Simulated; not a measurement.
# SiC (Moissanite 3C) under biaxial strain, [111] free, part 2 of 3

How do the gap, the valleys and the masses of SiC (Moissanite 3C) change in a film strained to its substrate, grown along [111]? The cell was relaxed beforehand at this level; its volume lies 0.1 % under that of the starting entry.

DFT r2SCAN, scalar-relativistic, plane waves, PAW; PAW set soft_1.

So far, gap on the ground-state mesh (eV): step 2 (tight relaxation) 1.71; step 4 (band edges, strain +0 %) 1.71; step 6 (band edges, strain -0.5 %) 1.68; step 8 (band edges, strain +0.5 %) 1.68.

## (10) Band edges, strain -1 %

input.yaml

```yaml
crystal:
  lattice:
    - [0.0172730295, 2.1738210373, 2.1738210373]
    - [2.1738210373, 0.0172730295, 2.1738210373]
    - [2.1738210373, 2.1738210373, 0.0172730295]
  atoms:
    - { symbol: Si, position: [-0.0003739133, -0.0003739133, -0.0003739133] }
    - { symbol: C, position: [0.7503739133, 0.7503739133, 0.7503739133] }
kpoints:
  mp_grid: { grid: [8, 8, 8] }
hamiltonian:
  xc: r2scan
  pseudopotentials: { kind: paw, paw: { folder: soft_1 } }
scf:
  occupations: { method: gaussian, width: 0.01 }
  n_extra_bands: 8
output:
  eigenvalues: true
  eigenstates:
    kpoints:
      - [0.0, 0.5, 0.5]
      - [2.1993e-05, 0.502767795, 0.502767795]
      - [0.002767795, 0.500021993, 0.502767795]
      - [0.002767795, 0.502767795, 0.500021993]
      - [0.001972678, 0.501972678, 0.503914253]
      - [-0.001941575, 0.501941575, 0.5]
      - [0.001972678, 0.503914253, 0.501972678]
      - [-0.001941575, 0.5, 0.501941575]
      [... 151 more points cut here ...]
checkpoint:
  read: start.run
  write: ck
  compress: false
  write_wavefunctions: false
  write_every: 100000
```

On the command line:

```console
$ dft run input.yaml --threads 4 --pin off --max-ram 9216MiB --backend cpu --events-out ev --progress --plain --runs-dir out
```

Numbers of over 12 decimals in the logs are rounded to 6 here.

The log of the run:

```text
[...]
Crystal: 2 atoms, lattice volume = 20.300 Å³
Basis set: ecut = 500 eV, 531 PW (Γ), exchange–correlation on 96×96×96 points (64 copies of the dense FFT grid, shifted against one another)
Bands: 12, of which v1, the nominal top of the filled ones, is band 4 counted from 1 (3 counted from 0)
Symmetry: 6 space group operations
[...]
k-points: 65 of 512 (time reversal used)
[...]
Fermi energy:    10.475081 eV
[...]
--- Band table (eV; the first three rows and the last of 65) ---
  k-point 0: bands = [-6.7324, 9.5244, 9.6487, 9.6487, 16.5676, 17.4791, 17.6860, 17.6860, ... 4 higher]
  k-point 1: bands = [-6.4103, 8.0907, 9.3288, 9.4300, 16.7383, 17.8522, 18.0575, 18.3548, ... 4 higher]
  k-point 2: bands = [-5.4700, 5.1347, 8.9054, 8.9874, 16.2629, 18.1043, 18.2611, 19.9715, ... 4 higher]
  k-point 64: bands = [-3.1229, 0.6311, 8.5775, 8.5775, 15.9453, 17.5451, 17.5451, 20.7082, ... 4 higher]
[key lines of the parts left out:]
SCF converged after 2 iterations
Free energy (F): -891.321180 eV
```

The job ended after 5 s (4 threads of Intel Xeon at 2.50GHz (Skylake/Cascade Lake), shared host; peak memory 0.35 GiB).

Principal masses from central differences at 0.008 and 0.03 1/Å; none where several bands meet, where no mass tensor could be fitted or where the gap at the point is too small for a parabola; further search points (duplicates, points on the flank of a listed extremum, points without a mass tensor) are left out. Band extrema:

```
      band  point  k1   k2   k3  valleys in the zone  degeneracy  E - E_VBM (eV)  direct gap there (eV)  m1 (m_e)  m2 (m_e)  m3 (m_e)  DOS mass of one valley (m_e)  conductivity mass (m_e)  non-parabolicity (1/eV)
conduction      X   0  0.5  0.5                    3           1           1.653                  4.997     0.215     0.235     0.636                         0.318                    0.286                        -
   valence      Γ   0    0    0                    1           2               0                  6.919         -         -         -                             -                        -                        -
```

The gap is 1.653 eV, -58 meV against the first member of the series.

## (11) Cell, strain +1 %

input.yaml, the sections that differ from step 10:

```yaml
crystal:
  lattice:
    - [-0.017170687, 2.1829439473, 2.1829439473]
    - [2.1829439473, -0.017170687, 2.1829439473]
    - [2.1829439473, 2.1829439473, -0.017170687]
  atoms:
    - { symbol: Si, position: [0.0, 0.0, 0.0] }
    - { symbol: C, position: [0.75, 0.75, 0.75] }
scf:
  occupations: { method: gaussian, width: 0.02 }
output:
  forces: true
  stress: true
  eigenvalues: true
relax:
  adjacent_minimum: "off"
  f_tol: 0.001
  max_steps: 60
# kpoints, hamiltonian: as in step 10
# checkpoint: removed
```

The log of the run:

```text
[...]
Crystal: 2 atoms, lattice volume = 21.050 Å³
Basis set: ecut = 500 eV, 531 PW (Γ), exchange–correlation on 96×96×96 points (64 copies of the dense FFT grid, shifted against one another)
Bands: 8, of which v1, the nominal top of the filled ones, is band 4 counted from 1 (3 counted from 0)
Symmetry: 6 space group operations
[...]
1.977637       1.977637      -3.953022
  P = ⅓ Tr σ = -3.9530 GPa (-39.530 kbar)
--- Band table (eV; the first three rows and the last of 65) ---
[...]
--- Relaxed structure (4 steps of the walk, 4 accepted, 0 SCFs on fresh bases) ---
  F+E_penalty+E_count = -891.32153831 eV   max|allowed force component| = 4.064e-4 eV/Å
  atoms:
    - { symbol: Si, position: [0.000328648, 0.000328648, 0.000328648] }
    - { symbol: C, position: [0.749671, 0.749671, 0.749671] }
[key lines of the parts left out:]
SCF converged after 2 iterations
Free energy (F): -891.321538 eV
Fermi energy:    10.046390 eV
```

The job ended after 11 s (4 threads; peak memory 0.39 GiB).

With a free strain of -0.18 %, built into this cell, the stress on the free axis is gone.

## (12) Band edges, strain +1 %

input.yaml

```yaml
crystal:
  lattice:
    - [-0.017170687, 2.1829439473, 2.1829439473]
    - [2.1829439473, -0.017170687, 2.1829439473]
    - [2.1829439473, 2.1829439473, -0.017170687]
  atoms:
    - { symbol: Si, position: [0.0003286479, 0.0003286479, 0.0003286479] }
    - { symbol: C, position: [0.7496713521, 0.7496713521, 0.7496713521] }
kpoints:
  mp_grid: { grid: [8, 8, 8] }
hamiltonian:
  xc: r2scan
  pseudopotentials: { kind: paw, paw: { folder: soft_1 } }
scf:
  occupations: { method: gaussian, width: 0.01 }
  n_extra_bands: 8
output:
  eigenvalues: true
  eigenstates:
    kpoints:
      - [0.0, 0.5, 0.5]
      - [-2.1862e-05, 0.502779411, 0.502779411]
      - [0.002779411, 0.499978138, 0.502779411]
      - [0.002779411, 0.502779411, 0.499978138]
      - [0.001949881, 0.501949881, 0.50393068]
      - [-0.001980799, 0.501980799, 0.5]
      - [0.001949881, 0.50393068, 0.501949881]
      - [-0.001980799, 0.5, 0.501980799]
      [... 98 more points cut here ...]
checkpoint:
  read: start.run
  write: ck
  compress: false
  write_wavefunctions: false
  write_every: 100000
```

The log of the run:

```text
[...]
Crystal: 2 atoms, lattice volume = 21.050 Å³
Basis set: ecut = 500 eV, 531 PW (Γ), exchange–correlation on 96×96×96 points (64 copies of the dense FFT grid, shifted against one another)
Bands: 12, of which v1, the nominal top of the filled ones, is band 4 counted from 1 (3 counted from 0)
Symmetry: 6 space group operations
[...]
k-points: 65 of 512 (time reversal used)
[...]
Fermi energy:    10.046491 eV
[...]
--- Band table (eV; the first three rows and the last of 65) ---
  k-point 0: bands = [-6.8982, 9.1163, 9.1163, 9.2226, 15.6869, 16.7828, 16.7828, 17.0810, ... 4 higher]
  k-point 1: bands = [-6.5890, 7.5763, 8.9138, 9.0005, 16.0234, 17.1544, 17.3049, 17.4695, ... 4 higher]
  k-point 2: bands = [-5.6881, 4.6735, 8.5041, 8.5725, 15.5715, 17.4541, 17.6078, 19.1067, ... 4 higher]
  k-point 64: bands = [-3.2512, 0.4553, 7.9707, 7.9707, 14.7835, 16.7068, 16.7068, 19.9147, ... 4 higher]
[key lines of the parts left out:]
SCF converged after 2 iterations
Free energy (F): -891.321538 eV
```

It took 4.4 s on 4 threads; peak memory 0.35 GiB.

Principal masses from central differences at 0.008 and 0.03 1/Å; none where several bands meet, where no mass tensor could be fitted or where the gap at the point is too small for a parabola. Band extrema:

```
      band  point  k1   k2   k3  valleys in the zone  degeneracy  E - E_VBM (eV)  direct gap there (eV)  m1 (m_e)  m2 (m_e)  m3 (m_e)  DOS mass of one valley (m_e)  conductivity mass (m_e)  non-parabolicity (1/eV)
conduction      X   0  0.5  0.5                    3           1           1.648                  4.954     0.217     0.238     0.647                         0.322                     0.29                        -
   valence      Γ   0    0    0                    1           1               0                  6.464     0.203      1.52      1.52                         0.776                    0.481                        -
```

The gap is 1.648 eV, -63 meV against the first member of the series.

## (13) Cell, strain -1.5 %

input.yaml, the sections that differ from step 12:

```yaml
crystal:
  lattice:
    - [0.0259660143, 2.1716223655, 2.1716223655]
    - [2.1716223655, 0.0259660143, 2.1716223655]
    - [2.1716223655, 2.1716223655, 0.0259660143]
  atoms:
    - { symbol: Si, position: [0.0, 0.0, 0.0] }
    - { symbol: C, position: [0.75, 0.75, 0.75] }
scf:
  occupations: { method: gaussian, width: 0.02 }
output:
  forces: true
  stress: true
  eigenvalues: true
relax:
  adjacent_minimum: "off"
  f_tol: 0.001
  max_steps: 60
# kpoints, hamiltonian: as in step 12
# checkpoint: removed
```

The log of the run:

```text
[...]
Crystal: 2 atoms, lattice volume = 20.115 Å³
Basis set: ecut = 500 eV, 531 PW (Γ), exchange–correlation on 96×96×96 points (64 copies of the dense FFT grid, shifted against one another)
Bands: 8, of which v1, the nominal top of the filled ones, is band 4 counted from 1 (3 counted from 0)
Symmetry: 6 space group operations
[...]
-3.299990      -3.299990       6.598062
  P = ⅓ Tr σ = 6.5981 GPa (65.981 kbar)
--- Band table (eV; the first three rows and the last of 65) ---
[...]
--- Relaxed structure (4 steps of the walk, 4 accepted, 0 SCFs on fresh bases) ---
  F+E_penalty+E_count = -891.31074487 eV   max|allowed force component| = 7.093e-4 eV/Å
  atoms:
    - { symbol: Si, position: [-0.000579225, -0.000579225, -0.000579225] }
    - { symbol: C, position: [0.750579, 0.750579, 0.750579] }
[key lines of the parts left out:]
SCF converged after 2 iterations
Free energy (F): -891.310745 eV
Fermi energy:    10.598154 eV
```

Run time: 9.8 s. Hardware: 4 threads; peak memory 0.39 GiB; 30 s of CPU time.

With a free strain of +0.29 %, built into this cell, the stress on the free axis is gone.

## (14) Band edges, strain -1.5 %

input.yaml

```yaml
crystal:
  lattice:
    - [0.0259660143, 2.1716223655, 2.1716223655]
    - [2.1716223655, 0.0259660143, 2.1716223655]
    - [2.1716223655, 2.1716223655, 0.0259660143]
  atoms:
    - { symbol: Si, position: [-0.0005792254, -0.0005792254, -0.0005792254] }
    - { symbol: C, position: [0.7505792254, 0.7505792254, 0.7505792254] }
kpoints:
  mp_grid: { grid: [8, 8, 8] }
hamiltonian:
  xc: r2scan
  pseudopotentials: { kind: paw, paw: { folder: soft_1 } }
scf:
  occupations: { method: gaussian, width: 0.01 }
  n_extra_bands: 8
output:
  eigenvalues: true
  eigenstates:
    kpoints:
      - [0.0, 0.5, 0.5]
      - [3.3061e-05, 0.502764995, 0.502764995]
      - [0.002764995, 0.500033061, 0.502764995]
      - [0.002764995, 0.502764995, 0.500033061]
      - [0.001978525, 0.501978525, 0.503910294]
      - [-0.001931769, 0.501931769, 0.5]
      - [0.001978525, 0.503910294, 0.501978525]
      - [-0.001931769, 0.5, 0.501931769]
      [... 151 more points cut here ...]
checkpoint:
  read: start.run
  write: ck
  compress: false
  write_wavefunctions: false
  write_every: 100000
```

The log of the run:

```text
[...]
Crystal: 2 atoms, lattice volume = 20.115 Å³
Basis set: ecut = 500 eV, 531 PW (Γ), exchange–correlation on 96×96×96 points (64 copies of the dense FFT grid, shifted against one another)
Bands: 12, of which v1, the nominal top of the filled ones, is band 4 counted from 1 (3 counted from 0)
Symmetry: 6 space group operations
[...]
k-points: 65 of 512 (time reversal used)
[...]
Fermi energy:    10.598191 eV
[...]
--- Band table (eV; the first three rows and the last of 65) ---
  k-point 0: bands = [-6.6897, 9.5954, 9.7891, 9.7891, 16.7071, 17.6658, 17.9208, 17.9208, ... 4 higher]
  k-point 1: bands = [-6.3643, 8.2237, 9.4089, 9.5663, 16.8720, 18.0027, 18.2913, 18.6223, ... 4 higher]
  k-point 2: bands = [-5.4138, 5.2547, 8.9867, 9.1151, 16.4278, 18.2328, 18.4670, 20.1998, ... 4 higher]
  k-point 64: bands = [-3.0900, 0.6741, 8.7364, 8.7364, 16.2449, 17.7633, 17.7633, 20.9101, ... 4 higher]
[key lines of the parts left out:]
SCF converged after 2 iterations
Free energy (F): -891.310745 eV
```

Run time: 4.5 s. Hardware: 4 threads; peak memory 0.35 GiB; 15 s of CPU time.

Principal masses from central differences at 0.008 and 0.03 1/Å; none where several bands meet, where no mass tensor could be fitted or where the gap at the point is too small for a parabola; further search points (duplicates, points on the flank of a listed extremum, points without a mass tensor) are left out. Band extrema:

```
      band  point  k1   k2   k3  valleys in the zone  degeneracy  E - E_VBM (eV)  direct gap there (eV)  m1 (m_e)  m2 (m_e)  m3 (m_e)  DOS mass of one valley (m_e)  conductivity mass (m_e)  non-parabolicity (1/eV)
conduction      X   0  0.5  0.5                    3           1           1.618                  4.964      0.21     0.241     0.634                         0.318                    0.286                        -
   valence      Γ   0    0    0                    1           2               0                  6.918         -         -         -                             -                        -                        -
```

The gap is 1.618 eV, -92 meV against the first member of the series.

## (15) Cell, strain +1.5 %

input.yaml, the sections that differ from step 14:

```yaml
crystal:
  lattice:
    - [-0.0257170334, 2.1852892575, 2.1852892575]
    - [2.1852892575, -0.0257170334, 2.1852892575]
    - [2.1852892575, 2.1852892575, -0.0257170334]
  atoms:
    - { symbol: Si, position: [0.0, 0.0, 0.0] }
    - { symbol: C, position: [0.75, 0.75, 0.75] }
scf:
  occupations: { method: gaussian, width: 0.02 }
output:
  forces: true
  stress: true
  eigenvalues: true
relax:
  adjacent_minimum: "off"
  f_tol: 0.001
  max_steps: 60
# kpoints, hamiltonian: as in step 14
# checkpoint: removed
```

The log of the run:

```text
[...]
Crystal: 2 atoms, lattice volume = 21.240 Å³
Basis set: ecut = 500 eV, 537 PW (Γ), exchange–correlation on 96×96×96 points (64 copies of the dense FFT grid, shifted against one another)
Bands: 8, of which v1, the nominal top of the filled ones, is band 4 counted from 1 (3 counted from 0)
Symmetry: 6 space group operations
[...]
2.902584       2.902584      -5.798309
  P = ⅓ Tr σ = -5.7983 GPa (-57.983 kbar)
--- Band table (eV; the first three rows and the last of 65) ---
[...]
--- Relaxed structure (4 steps of the walk, 4 accepted, 0 SCFs on fresh bases) ---
  F+E_penalty+E_count = -891.31198750 eV   max|allowed force component| = 7.448e-4 eV/Å
  atoms:
    - { symbol: Si, position: [0.000476927, 0.000476927, 0.000476927] }
    - { symbol: C, position: [0.749523, 0.749523, 0.749523] }
[key lines of the parts left out:]
SCF converged after 2 iterations
Free energy (F): -891.311988 eV
Fermi energy:    9.951942 eV
```

The job ended after 8.6 s (4 threads; peak memory 0.39 GiB; 27 s of CPU time).

With a free strain of -0.27 %, built into this cell, the stress on the free axis is gone.

## (16) Band edges, strain +1.5 %

input.yaml

```yaml
crystal:
  lattice:
    - [-0.0257170334, 2.1852892575, 2.1852892575]
    - [2.1852892575, -0.0257170334, 2.1852892575]
    - [2.1852892575, 2.1852892575, -0.0257170334]
  atoms:
    - { symbol: Si, position: [0.0004769271, 0.0004769271, 0.0004769271] }
    - { symbol: C, position: [0.7495230729, 0.7495230729, 0.7495230729] }
kpoints:
  mp_grid: { grid: [8, 8, 8] }
hamiltonian:
  xc: r2scan
  pseudopotentials: { kind: paw, paw: { folder: soft_1 } }
scf:
  occupations: { method: gaussian, width: 0.01 }
  n_extra_bands: 8
output:
  eigenvalues: true
  eigenstates:
    kpoints:
      - [0.0, 0.5, 0.5]
      - [-3.2744e-05, 0.502782397, 0.502782397]
      - [0.002782397, 0.499967256, 0.502782397]
      - [0.002782397, 0.502782397, 0.499967256]
      - [0.001944298, 0.501944298, 0.503934903]
      - [-0.001990605, 0.501990605, 0.5]
      - [0.001944298, 0.503934903, 0.501944298]
      - [-0.001990605, 0.5, 0.501990605]
      [... 98 more points cut here ...]
checkpoint:
  read: start.run
  write: ck
  compress: false
  write_wavefunctions: false
  write_every: 100000
```

The log of the run:

```text
[...]
Crystal: 2 atoms, lattice volume = 21.240 Å³
Basis set: ecut = 500 eV, 537 PW (Γ), exchange–correlation on 96×96×96 points (64 copies of the dense FFT grid, shifted against one another)
Bands: 12, of which v1, the nominal top of the filled ones, is band 4 counted from 1 (3 counted from 0)
Symmetry: 6 space group operations
[...]
k-points: 65 of 512 (time reversal used)
[...]
Fermi energy:    9.952044 eV
[...]
--- Band table (eV; the first three rows and the last of 65) ---
  k-point 0: bands = [-6.9385, 8.9900, 8.9900, 9.1430, 15.4286, 16.5656, 16.5656, 17.0263, ... 4 higher]
  k-point 1: bands = [-6.6324, 7.4523, 8.7914, 8.9163, 15.8128, 16.9366, 17.0883, 17.3748, ... 4 higher]
  k-point 2: bands = [-5.7410, 4.5626, 8.3898, 8.4875, 15.3929, 17.2567, 17.4838, 18.9060, ... 4 higher]
  k-point 64: bands = [-3.2824, 0.4106, 7.8258, 7.8258, 14.5023, 16.5056, 16.5056, 19.7203, ... 4 higher]
[key lines of the parts left out:]
SCF converged after 2 iterations
Free energy (F): -891.311988 eV
```

Run time: 3.5 s. Hardware: 4 threads; peak memory 0.35 GiB.

Principal masses from central differences at 0.008 and 0.03 1/Å; none where several bands meet, where no mass tensor could be fitted or where the gap at the point is too small for a parabola. Band extrema:

```
      band  point  k1   k2   k3  valleys in the zone  degeneracy  E - E_VBM (eV)  direct gap there (eV)  m1 (m_e)  m2 (m_e)  m3 (m_e)  DOS mass of one valley (m_e)  conductivity mass (m_e)  non-parabolicity (1/eV)
conduction      X   0  0.5  0.5                    3           1           1.618                  4.904     0.213     0.245     0.651                         0.324                    0.291                        -
   valence      Γ   0    0    0                    1           1               0                  6.286     0.207      1.43      1.43                         0.752                    0.481                        -
```

The gap is 1.618 eV, -92 meV against the first member of the series.

## (17) Cell, strain -2 %

input.yaml, the sections that differ from step 16:

```yaml
crystal:
  lattice:
    - [0.0346663503, 2.1694310449, 2.1694310449]
    - [2.1694310449, 0.0346663503, 2.1694310449]
    - [2.1694310449, 2.1694310449, 0.0346663503]
  atoms:
    - { symbol: Si, position: [0.0, 0.0, 0.0] }
    - { symbol: C, position: [0.75, 0.75, 0.75] }
scf:
  occupations: { method: gaussian, width: 0.02 }
output:
  forces: true
  stress: true
  eigenvalues: true
relax:
  adjacent_minimum: "off"
  f_tol: 0.001
  max_steps: 60
# kpoints, hamiltonian: as in step 16
# checkpoint: removed
```

The log of the run:

```text
[...]
Crystal: 2 atoms, lattice volume = 19.931 Å³
Basis set: ecut = 500 eV, 531 PW (Γ), exchange–correlation on 96×96×96 points (64 copies of the dense FFT grid, shifted against one another)
Bands: 8, of which v1, the nominal top of the filled ones, is band 4 counted from 1 (3 counted from 0)
Symmetry: 6 space group operations
[...]
-4.495627      -4.495627       8.989034
  P = ⅓ Tr σ = 8.9890 GPa (89.890 kbar)
--- Band table (eV; the first three rows and the last of 65) ---
[...]
--- Relaxed structure (5 steps of the walk, 5 accepted, 0 SCFs on fresh bases) ---
  F+E_penalty+E_count = -891.29588784 eV   max|allowed force component| = 1.128e-4 eV/Å
  atoms:
    - { symbol: Si, position: [-0.000787517, -0.000787517, -0.000787517] }
    - { symbol: C, position: [0.750788, 0.750788, 0.750788] }
[key lines of the parts left out:]
SCF converged after 2 iterations
Free energy (F): -891.295888 eV
Fermi energy:    10.722432 eV
```

It took 9.5 s on 4 threads; peak memory 0.39 GiB; 30 s of CPU time.

With a free strain of +0.39 %, built into this cell, the stress on the free axis is gone.

[end of part 2 of 3]

[Launcher and loader lines and one remark on files are left out of these logs.]

[Logs are printed without paths, hosts, clocks, repeated set-up lines and the standing remarks that a program may print on its own settings, such as how far it seeks lower states.]

[Hosts, paths, dates, database ids (printed as entryN), source tags and the programs' standing remarks are cut or masked in the printed files.]
